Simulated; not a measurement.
# The vacancy V_N in GaN (P6_3mc) at charge +2, part 2 of 2

How does the lattice of GaN (P6_3mc) respond to V_N at charge +2, and which states lie at the filling edge? The model is a cell of 72 host atoms with 1 N taken out.

Plane-wave PAW DFT, r2SCAN and HSE06; relaxation and single points of a defect supercell at fixed charge in a uniform background.

So far. Step 3 (Single point on the relaxed structure): Under r2SCAN at the first k-point of a 2×2×2 shifted mesh, the highest filled state is spin up, spread over 14 of 71 atoms, and the lowest empty one, 0.94 eV above it, is spin down, spread over 12 of 71 atoms.

## (4) Relaxation, HSE06

Level of this step: plane-wave PAW DFT, HSE06; relaxation of all atoms of a supercell at fixed charge in a uniform background.

A change of functional changes the forces, most of all where a carrier localises, so the structure is relaxed again under HSE06.

The sampling is now one point at (¼, ¼, ¼).

Input file qp2_M1.hrelax/input.yaml:

```yaml
crystal:
  checkpoint: "../qp2_M1.relax.run"
  host: checkpoint
total_charge: 2
basis:
  ecutwfc: 420
  xc_grid: 2
hamiltonian:
  xc: hse06
kpoints:
  mp_grid: { grid: [1, 1, 1], shift: [0.25, 0.25, 0.25] }
magnetization:
  spin_polarized: true
  initial_magnetization: 1
  spin_locking: { lock_magnetization: hard }
scf:
  occupations: { method: fixed }
  max_iter: 60
output:
  forces: true
  charged_corrections:
    epsilon: [5.84, 5.84, 6.02]
    static_epsilon: [10.1, 10.1, 11.18]
    defect_position: [0.555556, 0.444444, 0.437946]
relax:
  f_tol: 0.03
  max_steps: 40
  escape_saddle: false
checkpoint:
  write: "../qp2_M1.hrelax.run"
  compress: false
  write_wavefunctions: true
  write_every: 100000
```

Started as:

```sh
dft run input.yaml --threads 32 --pin off --max-ram 84787MiB --backend cuda --events-out ev --progress --plain --runs-dir out --max-vram 78GiB
```

Numbers of over 12 decimals in the logs are rounded to 6 here.

The log of the run:

```text
[...]
Warning: kpoints.mp_grid.shift: disabling space-group detection — at a shift other than 0 and half a step a hybrid functional's run that is held to the crystal's symmetry can end above its lowest state, and by default nothing tells of it, so the full k-mesh [...]
[...]
exact exchange: scf.exx.singularity resolves to wigner_seitz, which cuts the screened interaction at the faces of the exchange supercell's Wigner-Seitz cell, so that each pair interacts once, at the shortest of its separations (the periodic images that this [...]
[...]
davidson cushion auto → on  (no smearing: the cushion is to keep the highest requested band from converging to the state above it; pin scf.eigensolver.cushion to override)
[...]
Crystal: 71 atoms, lattice volume = 818.710 Å³
Basis set: ecut = 420 eV, 15995 PW (Γ), exchange–correlation on 128×128×144 points (8 copies of the dense FFT grid, shifted against one another)
[...]
Free energy (F): -149698.128810 eV
Frozen-core exchange: fock
[...]
Internal energy: -149698.128810 eV  (E = F + TS)
E sigma→0 (E₀):  -149698.128810 eV
Fermi energy:    9.362359 (↑ 9.362359, ↓ 8.451882) eV
[...]
--- Forces (eV/Å), atoms counted from 1 ---
  atom   1  Ga    -0.00066061     0.00057825    -0.00399067
  atom   2  Ga     0.00080862    -0.00107928    -0.00334938
  [... 4 atoms left out ...]
  [... 65 more lines of this table ...]
  max |Σ_I F_I| component: 3.25e-3 eV/Å
[...]
--- Band table (eV) ---
[...]
guard bands above this table: 36 of the run's 392 bands. The solve was not asked for them (output.publish_guard_bands: true or output.eigenvalues: true publishes all)
--- Relaxed structure (3 steps of the walk, 3 accepted, 0 SCFs on fresh bases) ---
  F+E_penalty+E_count = -149698.12881041 eV   max|allowed force component| = 1.097e-2 eV/Å
  atoms:
    - { symbol: Ga, position: [0.219890, 0.109624, 0.248597] }
    - { symbol: Ga, position: [0.108671, 0.220707, 0.501489] }
    [... 4 atoms left out ...]
  [... 65 more lines of this table ...]
[key lines of the parts left out:]
Magnetization: 1.0000 μB (321.0000 up, 320.0000 down)
```

It took 28 s on 1 × NVIDIA GB200 with 32 threads of Arm Neoverse V2, shared host; peak memory 2.8 GiB.

Step by step:

```tsv
step	energy less that of the first step (eV)	largest force component (eV/Å)
1	0.0000	0.1423
2	-0.0037	0.0343
3	-0.0043	0.0110
```

The atoms that moved most (Å):

```tsv
atom	dx	dy	dz	length
Ga33	0.001	-0.003	-0.018	0.018
Ga34	-0.012	0.010	0.004	0.017
Ga57	0.009	0.005	0.003	0.011
Ga26	-0.002	-0.008	0.003	0.008
```

The largest force component ends at 0.0110 eV/Å, within the tolerance of 0.03 eV/Å. The energy fell by 0.00 eV.

Neighbours of the ideal centre at the end:

```tsv
atom	distance (Å)
Ga34	2.130
Ga57	2.142
Ga26	2.153
Ga33	2.226
N58	3.171
N66	3.172
N42	3.173
N59	3.173
N35	3.178
N27	3.178
N28	3.180
N11	3.181
N63	3.185
N39	3.185
N3	3.186
N32	3.191
```

## (5) Single point

This run also reports how far each state near the gap is spread, and the spin density at the nuclei.

Input file qp2_M1.hyb/input.yaml:

```yaml
crystal:
  checkpoint: "../qp2_M1.hrelax.run"
  host: checkpoint
total_charge: 2
basis:
  ecutwfc: 420
  xc_grid: 2
hamiltonian:
  xc: hse06
kpoints:
  mp_grid: { grid: [1, 1, 1], shift: [0.25, 0.25, 0.25] }
magnetization:
  spin_polarized: true
  initial_magnetization: 1
  spin_locking: { lock_magnetization: hard }
scf:
  occupations: { method: fixed }
  max_iter: 60
output:
  forces: true
  charged_corrections:
    epsilon: [5.84, 5.84, 6.02]
    static_epsilon: [10.1, 10.1, 11.18]
    defect_position: [0.555556, 0.444444, 0.437946]
  eigenvalues: true
  eigenstates: { localisation: true }
  efg: {}
checkpoint:
  read: "../qp2_M1.hrelax.run"
  write: "../qp2_M1.hyb.run"
  compress: false
  write_wavefunctions: false
  write_every: 100000
```

The log of the run:

```text
[...]
Crystal: 71 atoms, lattice volume = 818.710 Å³
Basis set: ecut = 420 eV, 15995 PW (Γ), exchange–correlation on 128×128×144 points (8 copies of the dense FFT grid, shifted against one another)
Bands: 392, of which v1, the nominal top of the filled ones, is band 321 counted from 1 (320 counted from 0)
Symmetry: 1 space group operations
k-points: 1
[...]
Exchange kernel: α = 0.2500, screened, ω = 0.2079 Å⁻¹, Wigner–Seitz truncation, v(0) = 874.3708 eV·Å³, q-mesh 1×1×1, nearest image of the exchange supercell L = 9.55 Å, pair-density grid 45×45×50, without the augmentation charges, whose exchange is taken in [...]
Frozen-core exchange: fock
[...]
SCF iter   2: F=-149698.128810 eV  HF=-149698.128810 eV  |Δ(HF+E_count)|=  1.16e-10  Δρ=2.86e-7 (↑2.86e-7 ↓2.32e-7)  dr2=1.61e-9  dr2_m=8.70e-11  M=1.000 μB ∫|m|=1.082 μB sched 1.00e-12)  Hψ=1835
[...]
SCF 2 converged in 3 iterations: F = -149698.128810 eV  dr2 = 5.10e-11
[...]
Magnetization: 1.0000 μB (321.0000 up, 320.0000 down)
Absolute magnetization: 1.0891 μB (∫|ρ↑−ρ↓|, with the PAW one-centre terms)
[...]
Per-site moments (μB) at R_I (Å): [(-8.181589329445674e-5, 0.796568), (2.718351719690669e-5, 0.799803), (0.040198, 0.781778), [... 6 left out ...]
Free energy (F): -149698.128810 eV
[...]
Internal energy: -149698.128810 eV  (E = F + TS)
E sigma→0 (E₀):  -149698.128810 eV
Fermi energy:    9.362381 (↑ 9.362381, ↓ 8.451878) eV
[...]
--- Forces (eV/Å), atoms counted from 1 ---
  atom   1  Ga    -0.00055521     0.00054347    -0.00391014
  atom   2  Ga     0.00124100    -0.00075264    -0.00340224
  [... 4 atoms left out ...]
  [... 65 more lines of this table ...]
  max |Σ_I F_I| component: 2.68e-5 eV/Å
[...]
--- Band table (eV) ---
[...]
```

Elapsed: 15 s, on 1 × NVIDIA GB200 with 32 threads; peak memory 3 GiB; 2.9 min of CPU time.

Under HSE06 at one point at (¼, ¼, ¼), the highest filled state is spin up, spread over 13 of 71 atoms, and the lowest empty one, 1.42 eV above it, is spin down, spread over 12 of 71 atoms.

The largest moments in the atoms' spheres: N66 0.04, N3 0.04, N39 0.02, N63 0.02, N32 0.02, N42 0.02 μB.

Contact couplings A = (2/3) μ0 ge μB gN μN ρs / (2S h), for each element's most abundant magnetic isotope:

```tsv
atom	isotope	distance from the centre (Å)	contact spin density (e/Å³)	A (MHz)
Ga34	69Ga	2.13	0.695	110.8
Ga36	69Ga	3.24	0.262	41.7
Ga57	69Ga	2.14	0.220	35.1
Ga18	69Ga	4.90	-0.214	-34.2
Ga26	69Ga	2.15	0.210	33.5
```

## (6) Results

| Quantity | Value |
| --- | --- |
| charge | +2 |
| total moment | 1.00 μB, locked in the input |
| energy gained in the first finished relaxation of this state as set up | 2.41 eV, from the randomly displaced start |
| largest displacement from the ideal sites (HSE06) | 0.28 Å, counted against the far atoms |
| atoms nearest to the centre (HSE06) | Ga 2.13, Ga 2.14, Ga 2.15, Ga 2.23, N 3.17, N 3.17, N 3.17, N 3.17, N 3.18, N 3.18, N 3.18, N 3.18, N 3.18, N 3.19 Å |
| highest filled state at the first k-point (r2SCAN, 2×2×2 shifted mesh) | spin up, spread over 14 of 71 atoms |
| lowest empty state at the first k-point (r2SCAN, 2×2×2 shifted mesh) | 0.94 eV above it, spin down, spread over 12 of 71 atoms |
| largest moment in an atom's sphere (r2SCAN, 2×2×2 shifted mesh) | 0.03 μB on N39, 3.2 Å from the centre; 2 others come within a tenth of that |
| largest contact hyperfine coupling (r2SCAN, 2×2×2 shifted mesh) | 107 MHz (69Ga, Ga34) |
| highest filled state at the first k-point (HSE06, one point at (¼, ¼, ¼)) | spin up, spread over 13 of 71 atoms |
| lowest empty state at the first k-point (HSE06, one point at (¼, ¼, ¼)) | 1.42 eV above it, spin down, spread over 12 of 71 atoms |
| largest moment in an atom's sphere (HSE06, one point at (¼, ¼, ¼)) | 0.04 μB on N66, 3.2 Å from the centre; 1 other comes within a tenth of that |
| largest contact hyperfine coupling (HSE06, one point at (¼, ¼, ¼)) | 111 MHz (69Ga, Ga34) |

What this shows: At charge +2 the cell relaxes by 2.41 eV from its start (a figure that depends in part on that start) in its first finished relaxation; after the last one (HSE06) atoms stand up to 0.28 Å from the ideal sites; at the first k-point (r2SCAN, 2×2×2 shifted mesh) the highest filled state is spread over 14 of 71 atoms and the lowest empty one lies 0.94 eV above it. The energy fell by 2.406 eV from the randomly displaced start; against the sites as typed, Ga33 ends farthest off, by 0.26 Å, once the mean shift is taken out. Under HSE06, from the first step to the last the energy fell by 0.004 eV, and the largest move was 0.018 Å (Ga33). What this leaves open (HSE06 results): one k-point off the zone centre stands for the whole zone.

[Logs are printed without paths, hosts, clocks, repeated set-up lines and the standing remarks that a program may print on its own settings, such as how far it seeks lower states.]

[Hosts, paths, dates, database ids (printed as entryN), source tags and the programs' standing remarks are cut or masked in the printed files.]

[A defect's name tells the site on which it was built; relaxed atoms can leave that site.]

[For some hosts the program warned that the k-mesh of the response run may be too coarse for force constants and the static dielectric constant; such warnings are not shown here.]
